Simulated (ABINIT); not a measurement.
Two runs on BN (Qingsongite).

It takes space group F-43m (No. 216, cubic). The conventional cell has a = 3.615 Å, b = 3.615 Å, c = 3.615 Å, α = 90.00°, β = 90.00°, γ = 90.00°. B has 4 N at 1.57 Å nearest. Nearest to N lie 4 B at 1.57 Å. Farther neighbours and most contacts between anions are not listed.

```
B N
1.0
     0.00000    1.80750    1.80750
     1.80750    0.00000    1.80750
     1.80750    1.80750    0.00000
B N
1 1
Direct
  0.00000 0.00000 0.00000
  0.25000 0.25000 0.25000
```

The cell and positions come from the Crystallography Open Database and are kept as given unless a step says otherwise.

The first (ABINIT, G0W0 on PBE, norm-conserving files, 6×6×6 mesh, 39 bands, screening to 152.4 eV, Godby-Needs plasmon pole) moved the gap on the mesh from 4.54 eV to 5.90 eV.

Question: What gap does the second give (ABINIT, G0W0 on PBE, norm-conserving files, 6×6×6 mesh, 39 bands, screening to 152.4 eV, Hybertsen-Louie plasmon pole)?

5.98 eV, that is +0.07 eV from the first. These two treatments agree here; that need not hold for other pole counts or grids.

In the G0W0 run levels were corrected at 2 k points alone, so a gap called «on the mesh» is the least over those, and an edge elsewhere would be missed.

The 6×6×6 mesh is coarse for this cell, which bears on the long-range parts of exchange and screening.

Measured cost of this study's runs, whether or not they are used above (ABINIT, PBE, BN, 2 atoms, k-mesh 6×6×6, cutoff 36 Ha), all on 1 thread of Arm Neoverse N1, shared host:

| run | bands | screening cutoff | frequencies | runs | wall time |
| --- | --- | --- | --- | --- | --- |
| states at fixed density | 43 | – | – | 1 | 19 s |
| screening | 39 | 5.6 Ha | plasmon pole | 1 | 29 s |
| G0W0 self-energy | 39 | 5.6 Ha | plasmon pole | 2 | 6 to 6.7 s each |

Each time is that of one step. Some steps read the files of earlier runs, which need not all be listed here.

[Paths, hosts, dates, memory and timing lines, banners, echoed tables and standing remarks are left out of the program output.]

[Logs are printed without paths, hosts, clocks, repeated set-up lines and the standing remarks that a program may print on its own settings, such as how far it seeks lower states.]

[Runs of the session that timed out or met a known fault of the program may be left out.]

[Hosts, paths, dates, database ids (printed as entryN), source tags and the programs' standing remarks are cut or masked in the printed files.]

[G0W0 gaps are taken among the corrected bands and points alone; a level outside them can change the order at an edge.]

[Where the unnamed code stands beside ABINIT at settings called matched, ABINIT's density can come from a denser mesh and the files from another edition; pairs whose starting gaps differed by over 0.03 eV were left out, so agreement reads better than it is.]
